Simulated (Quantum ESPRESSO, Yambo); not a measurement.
In doubt: a PseudoDojo file used here is known to give poor structures and forces, which bears on pressures, cells, forces and phonons.

Two runs on Cu2O (Cuprite).

The database entry behind the starting cell differs from later determinations by our own check (0.1 to 0.3 % short, probably kX units), so it need not match the best structure at ambient conditions.

It takes space group Pn-3m (No. 224, cubic). Conventional cell: a = 4.260 Å, b = 4.260 Å, c = 4.260 Å, α = 90.00°, β = 90.00°, γ = 90.00°. Cu has 2 O at 1.84 Å nearest. Nearest to O lie 4 Cu at 1.84 Å. Farther neighbours and most contacts between anions are not listed.

```
Cu O
1.0
     4.26000    0.00000    0.00000
     0.00000    4.26000    0.00000
     0.00000    0.00000    4.26000
Cu O
4 2
Direct
  0.25000 0.25000 0.25000
  0.25000 0.75000 0.75000
  0.75000 0.75000 0.25000
  0.75000 0.25000 0.75000
  0.00000 0.00000 0.00000
  0.50000 0.50000 0.50000
```

The cell and positions come from the Crystallography Open Database and are kept as given unless a step says otherwise.

The first (Yambo, G0W0 on LDA, norm-conserving files, 4×4×4 mesh, 175 bands, screening to 136.1 eV, Godby-Needs plasmon pole) moved the gap on the mesh from 0.51 eV to 1.36 eV.

Q: What gap does the second give (Yambo, G0W0 on LDA, norm-conserving files, 4×4×4 mesh, 366 bands, screening to 204.1 eV, Godby-Needs plasmon pole)?

1.38 eV, that is +0.02 eV from the first. More bands and a higher cutoff deepen the correlation part, unequally for the two edges.

In the G0W0 run levels were corrected at 1 k point alone, so a gap called «on the mesh» is the least over those, and an edge elsewhere would be missed.

The 4×4×4 mesh is coarse for this cell, which bears on the long-range parts of exchange and screening.

Wall times in the study that this comes from, which may hold more runs than are used here (LDA, Cu2O, 6 atoms, cutoff 76 Ry), all on 8 MPI ranks of Arm Neoverse V1, shared host:

| program | run | k-mesh | bands | wall time |
| --- | --- | --- | --- | --- |
| Quantum ESPRESSO's pw.x | SCF | 6×6×6 | – | 19 s |
| Quantum ESPRESSO's pw.x | states at fixed density | 4×4×4 | 366 | 54 s |

Each time is that of one step. Some steps read the files of earlier runs, which need not all be listed here.

[Paths, hosts, dates, memory and timing lines, banners, echoed tables and standing remarks are left out of the program output.]

[Logs are printed without paths, hosts, clocks, repeated set-up lines and the standing remarks that a program may print on its own settings, such as how far it seeks lower states.]

[Runs of the session that timed out or met a known fault of the program may be left out.]

[Hosts, paths, dates, database ids (printed as entryN), source tags and the programs' standing remarks are cut or masked in the printed files.]

[This study's Quantum ESPRESSO runs used version 7.5.]
